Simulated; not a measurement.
In doubt: masses and optical values from hybrid runs of this build are listed as unsure (in some of the runs), which bears on the screening that GW takes from such a start.

Consider AlPO4 (I-4).

```cif
data_structure
_symmetry_space_group_name_H-M 'P 1'
_symmetry_Int_Tables_number 1
_cell_length_a 5.1199
_cell_length_b 5.1199
_cell_length_c 5.1199
_cell_angle_alpha 121.277
_cell_angle_beta 121.277
_cell_angle_gamma 87.802
_cell_volume 92.99
loop_
_atom_site_label
_atom_site_type_symbol
_atom_site_fract_x
_atom_site_fract_y
_atom_site_fract_z
_atom_site_occupancy
Al1 Al 0.00000 0.00000 0.00000 1
P2 P 0.75000 0.25000 0.50000 1
O3 O 0.96198 0.59811 0.82492 1
O4 O 0.86295 0.03802 0.63613 1
O5 O 0.77319 0.13705 0.17508 1
O6 O 0.40189 0.22681 0.36387 1
```

The cell and positions are those that the Materials Project relaxed with its own functionals (PBE, PBE+U or r2SCAN), kept fixed.

Gaps computed with an electronic-structure code without a self-energy: HSE06 7.63 eV and PBE0 8.40 eV.

Estimate the G0W0@HSE06 gap with 6×6×6 mesh, 342 empty bands, screening to 138 eV, PAW set soft_1 files.

About 9.65 eV: on its mesh the run moves the gap from 7.63 eV by +2.03 eV. Among the scalar-relativistic levels given, PBE0 is nearest (−1.25 eV). Bands and cutoff are finite, so the gap is not at the basis limit. The miss can reach some tenths of an eV and take either sign; the mesh is an error of its own.

What the underlying runs cost (AlPO4, 6 atoms, cutoff 420 eV), all on 1 × NVIDIA H100 80GB HBM3 (shared by up to 6 runs) with 2 threads of AMD EPYC 7R13 (Zen 3), shared host:

| run | level | k-mesh | empty bands | screening cutoff | frequencies | wall time |
| --- | --- | --- | --- | --- | --- | --- |
| SCF and bands | HSE06 | 4×4×4 | – | – | – | 17 s |
| G0W0 | HSE06 | 6×6×6 | 342 | 138 eV | contour deformation | 4.5 min |
| SCF and bands | PBE0 | 4×4×4 | – | – | – | 18 s |

[Paths, hosts, dates, memory and timing lines, banners, echoed tables and standing remarks are left out of the program output.]

[Logs are printed without paths, hosts, clocks, repeated set-up lines and the standing remarks that a program may print on its own settings, such as how far it seeks lower states.]

[Runs of the session that timed out or met a known fault of the program may be left out.]

[Cells called generated may have been cut or substituted from an entry of the Crystallography Open Database or the Materials Project.]

[Hosts, paths, dates, database ids (printed as entryN), source tags and the programs' standing remarks are cut or masked in the printed files.]
